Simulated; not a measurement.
## ZnCu (Pm-3m): heat capacity C_V against temperature, fitted and tested on a withheld row

System: ZnCu (Pm-3m), 1 Zn and 1 Cu in the cell. Cell as run: a = 2.908, b = 2.908, c = 2.908 Å, angles 90.0, 90.0, 90.0°, 2 atoms. From the study “Lattice dynamics of ZnCu (Pm-3m)”.

Method: DFT PBEsol, scalar-relativistic, plane waves, PAW. Settings shared by all rows: cutoff 420 eV, 16×16×16 k-mesh, 4×4×4 q-mesh, Methfessel-Paxton occupations, smearing width 0.15 eV. The phonon runs are without spin polarisation, although the cell has an odd electron count. These are harmonic frequencies at zero temperature: anharmonic shifts, linewidths and thermal expansion are left out.

Harmonic thermodynamic functions per atom, from the density of states. Interpolated from a 4×4×4 q mesh.

The table, with one value held back:

```csv
temperature (K),heat capacity C_V (J/mol-atom/K)
0,0.00
50,8.19
100,17.03
200,22.44
300,?
400,24.27
500,24.51
600,24.64
700,24.72
800,24.77
900,24.81
1000,24.83
```

**Question.** Fit the rows given and predict the heat capacity C_V at temperature = 300 K.

**Law.** At high temperature the harmonic heat capacity approaches 3R as C_V = 3R (1 − Θ²/20T² + b/T⁴), a parabola in 1/T², with Θ the second-moment Debye temperature. Only rows above 0.85 × 3R are used. In symbols, C_V = c0 + c1 w + c2 w², w = 10⁴/T², with heat capacity C_V in J/mol-atom/K.

**Fit.** Least squares on 8 rows gives c0 = 24.942, c1 = -10.9816 and c2 = 3.8944.

```csv
temperature (K),w,computed,fit,computed − fit
200,0.25,22.44,22.440,0.000
400,0.0625,24.27,24.271,-0.001
500,0.04,24.51,24.509,0.001
600,0.027778,24.64,24.640,0.000
700,0.020408,24.72,24.720,0.000
800,0.015625,24.77,24.771,-0.001
900,0.012346,24.81,24.807,0.003
1000,0.01,24.83,24.833,-0.003
```

The intercept, 24.94, stands against 3R = 24.94 J/(mol K). From the linear term, Θ = √(−20 × 10⁴ c1 / c0) = 297 K.

**Prediction.** At temperature = 300 K, w = 0.11111, so the law predicts 23.770 J/mol-atom/K. The computed value is 23.78 J/mol-atom/K, 0.010 above the prediction (under 0.1 % of it). The row lies between fitted rows, so this is an interpolation. The miss is 6.5 times the rms residual of the fit, 0.002.

Cost of the run (DFPT phonons, PBEsol, ZnCu, 2 atoms, k-mesh 16×16×16, cutoff 420 eV, q-mesh 4×4×4): 8.4 min of wall time on 4 threads of Arm Neoverse V1, shared host.

[Logs are printed without paths, hosts, clocks, repeated set-up lines and the standing remarks that a program may print on its own settings, such as how far it seeks lower states.]

[Hosts, paths, dates, database ids (printed as entryN), source tags and the programs' standing remarks are cut or masked in the printed files.]
